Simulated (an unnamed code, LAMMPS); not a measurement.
**liquid ethyl methyl carbonate at 300 K (120 atoms): close-ups with forces and charges**

Density of this cell: 1.01 g/cm³. The cell holds 120 atoms: 32 C, 24 O and 64 H. Cell: a = 11.104 Å, b = 11.104 Å, c = 11.104 Å, α = 90.0°, β = 90.0°, γ = 90.0°. 8 ethyl methyl carbonate placed at random, at 1.01 g/cm³; overlaps pushed apart, then 10 ps at 450 K with MMFF94 bonds, angles, torsions, charges and radii (Halgren, J. Comput. Chem. 17, 490 (1996)) in harmonic and 12-6 forms. Snapshot after 20 ps at 300 K and fixed volume.

Computed with the unnamed code: Kohn-Sham DFT, PBE+D3(BJ), PAW (set soft_2), plane waves; cutoff 420 eV, Γ point, fermi-dirac smearing of 0.05 eV. Geometry: the geometry as built.

The whole cell was solved; only parts of it are printed.

A closer look about O48, which bears the longest force: 34 atoms, nearest first, numbered in the order of the input, with positions taken from that point.

```csv
atom,x,y,z,distance (Å),Löwdin charge (e),Fx,Fy,Fz (eV/Å)
O48,0.00,0.00,0.00,0.00,-0.26,-0.30,-2.24,3.13
C49,0.12,-0.99,0.99,1.41,0.69,-0.12,-0.70,-0.90
C47,1.31,0.39,-0.35,1.41,-0.03,1.25,-0.66,-0.13
H57,1.85,-0.48,-0.80,2.07,0.18,-0.41,0.54,-0.12
H56,1.92,0.59,0.55,2.08,0.17,-0.19,0.22,0.20
O51,-1.15,-1.31,1.48,2.28,-0.27,2.74,1.34,-1.61
C46,1.17,1.56,-1.21,2.30,-0.45,-0.64,0.82,-0.45
O50,1.17,-1.61,1.28,2.36,-0.42,-2.16,1.53,-0.27
H113,-1.14,-0.32,-2.15,2.46,0.19,-0.99,-0.37,-0.43
H54,0.66,1.30,-2.15,2.60,0.19,0.08,0.27,0.05
H55,0.68,2.41,-0.71,2.60,0.18,-0.09,-0.43,-0.15
H114,-2.73,-0.10,-1.42,3.08,0.20,-0.21,-0.04,0.45
H53,2.16,1.88,-1.41,3.19,0.21,1.18,0.59,-0.77
C106,-2.23,-0.62,-2.23,3.21,-0.45,1.23,-1.02,1.06
O65,0.62,-2.66,-1.76,3.25,-0.45,0.55,0.01,-0.89
O96,0.37,1.45,2.94,3.30,-0.25,-0.01,0.93,0.40
C52,-1.19,-2.63,1.92,3.47,-0.24,-1.63,0.22,2.48
H115,-2.28,-1.73,-2.06,3.52,0.19,0.07,0.52,0.12
O93,-0.78,3.02,1.99,3.70,-0.26,1.64,-0.53,1.70
H60,-0.42,-3.32,1.72,3.77,0.21,1.77,-0.24,-0.40
H59,-2.04,-3.02,1.45,3.92,0.22,-1.77,-0.90,-0.63
H86,-3.07,1.26,2.27,4.02,0.20,-0.10,0.37,-0.26
C94,0.24,2.79,2.88,4.02,0.69,-0.54,0.26,0.11
H29,3.40,-0.88,2.01,4.05,0.19,0.11,-0.35,0.27
H103,1.44,-0.01,3.80,4.06,0.21,-0.05,0.15,0.42
C97,1.49,1.08,3.75,4.18,-0.23,1.51,-1.43,-2.33
H104,2.42,1.32,3.16,4.20,0.18,-0.48,-0.13,0.45
H58,-1.40,-2.59,3.02,4.22,0.18,0.18,-0.34,-0.41
H73,1.89,-3.81,0.15,4.26,0.21,0.64,-0.54,-0.98
H100,-0.63,4.20,-0.39,4.27,0.17,-0.52,0.01,0.52
H98,-2.27,3.62,0.11,4.28,0.20,0.45,0.69,0.37
H72,0.55,-1.53,-4.06,4.37,0.22,0.05,1.24,0.62
C64,1.26,-3.45,-2.47,4.42,0.69,-1.17,-0.09,1.67
O21,4.30,-1.17,0.20,4.46,-0.27,0.40,-1.53,-1.50
```

Local excerpt of 37 atoms (numbers count through the whole input) about C31, picked at random; x, y, z are measured from there.

```csv
atom,x,y,z,distance (Å),Löwdin charge (e),Fx,Fy,Fz (eV/Å)
C31,0.00,0.00,0.00,0.00,-0.44,-2.38,-0.29,-1.98
H40,0.41,0.99,0.05,1.07,0.21,0.24,0.77,-0.20
H38,0.07,-0.39,-1.07,1.14,0.18,0.16,0.38,1.17
H39,-1.15,0.10,0.13,1.16,0.17,1.68,-0.23,0.41
C32,0.74,-0.87,0.96,1.50,-0.06,-1.17,0.33,-0.88
H42,0.86,-0.29,1.83,2.04,0.22,0.40,0.47,1.64
H41,0.18,-1.79,1.19,2.16,0.18,0.72,0.01,-0.21
O33,2.08,-1.03,0.43,2.36,-0.28,-0.17,-1.19,0.21
H68,-2.13,-1.84,-0.64,2.88,0.20,-0.48,0.25,0.52
H103,-2.21,0.98,-1.73,2.98,0.21,-0.05,0.15,0.42
C34,2.11,-2.11,-0.38,3.01,0.70,2.10,0.14,0.65
O35,1.17,-2.73,-0.80,3.07,-0.40,-0.70,-0.51,-0.51
H105,-2.07,2.58,-0.87,3.42,0.22,-0.36,0.56,1.47
C97,-2.16,2.07,-1.78,3.48,-0.23,1.51,-1.43,-2.33
H72,-3.10,-0.53,1.51,3.49,0.22,0.05,1.24,0.62
H104,-1.23,2.31,-2.37,3.53,0.18,-0.48,-0.13,0.45
H29,-0.24,0.11,-3.52,3.53,0.19,0.11,-0.35,0.27
C61,-3.17,-1.76,-0.24,3.63,-0.46,0.17,-0.14,-1.12
H83,3.61,0.60,-0.80,3.75,0.20,-0.01,0.72,0.91
H30,1.49,-0.54,-3.45,3.80,0.18,-0.67,0.33,-0.20
O63,-2.33,-2.44,1.77,3.81,-0.26,1.18,-0.58,1.34
H70,-3.65,-0.93,-0.74,3.83,0.20,-0.19,0.73,-0.43
C62,-3.29,-1.54,1.25,3.84,-0.05,-0.46,-1.84,-2.48
H10,1.07,1.20,3.67,4.01,0.17,1.25,1.80,0.12
C22,0.76,0.12,-3.97,4.05,-0.21,0.58,1.61,1.45
H116,3.50,0.41,2.09,4.09,0.20,-0.13,0.28,-0.13
O78,2.53,2.50,-2.31,4.24,-0.28,-0.42,0.35,-0.28
H28,1.13,1.19,-3.91,4.24,0.19,-0.29,-1.07,-0.07
O36,3.44,-2.43,-0.57,4.24,-0.29,-0.61,0.00,0.04
H27,0.98,-3.02,2.88,4.28,0.21,-0.38,-0.32,-1.25
H15,-0.40,-4.22,0.81,4.32,0.19,0.71,-0.04,0.23
H84,3.71,0.08,-2.29,4.36,0.19,0.20,-0.58,-1.15
H69,-3.69,-2.64,-0.68,4.58,0.19,0.06,-0.07,0.66
C76,4.18,0.84,-1.70,4.59,-0.47,-0.64,-1.01,0.44
C64,-2.39,-2.46,3.10,4.62,0.69,-1.17,-0.09,1.67
O3,0.42,3.68,2.78,4.63,-0.29,-0.76,1.98,-1.35
O18,1.16,-1.65,4.25,4.70,-0.25,-0.40,0.60,-0.57
```

Length of the force by element:

```csv
element,coordination,atoms,mean length of the force (eV/Å),spread,least,most
C,all,32,1.91,0.736,0.611,3.13
H,all,64,0.904,0.465,0.230,2.20
O,all,24,1.74,0.874,0.61,3.86
```

Löwdin charges by element (they lack the spilled electrons, 0.038 e an atom on average):

```csv
element,coordination,atoms,mean charge (e),spread,least,most
C,all,32,-0.0064,0.429,-0.468,0.703
H,all,64,0.196,0.0142,0.167,0.225
O,all,24,-0.323,0.0782,-0.453,-0.246
```

The force components of 0.90 eV/Å r.m.s. hold both thermal displacement and the mismatch between the potential that made the cell and DFT, above all in bond lengths inside molecules. The network of contacts between molecules at the start is that of the classical potential that made the cell, and needn't be the one that DFT or experiment would give. The density was typed from a rule of thumb and may lie off the real one at this temperature. Only the Γ point is sampled, in a cell whose shortest periodic width is 11 Å. The Löwdin charges lack the electrons that the projection spills, 0.038 e an atom on average.

The run (unnamed code, SCF and DOS, PBE+D3(BJ), H8C4O3, 120 atoms, k-mesh 1×1×1, cutoff 420 eV) took 14 s on 4 threads of Arm Neoverse V2, shared host.

[Logs are printed without paths, hosts, clocks, repeated set-up lines and the standing remarks that a program may print on its own settings, such as how far it seeks lower states.]

[Hosts, paths, dates, database ids (printed as entryN), source tags and the programs' standing remarks are cut or masked in the printed files.]

[The MMFF94 radii named for the starting cell were scaled by 0.96; in molecules described by MMFF94, hydrogen bound to N, O or S took a small fixed 12-6 site in their place.]
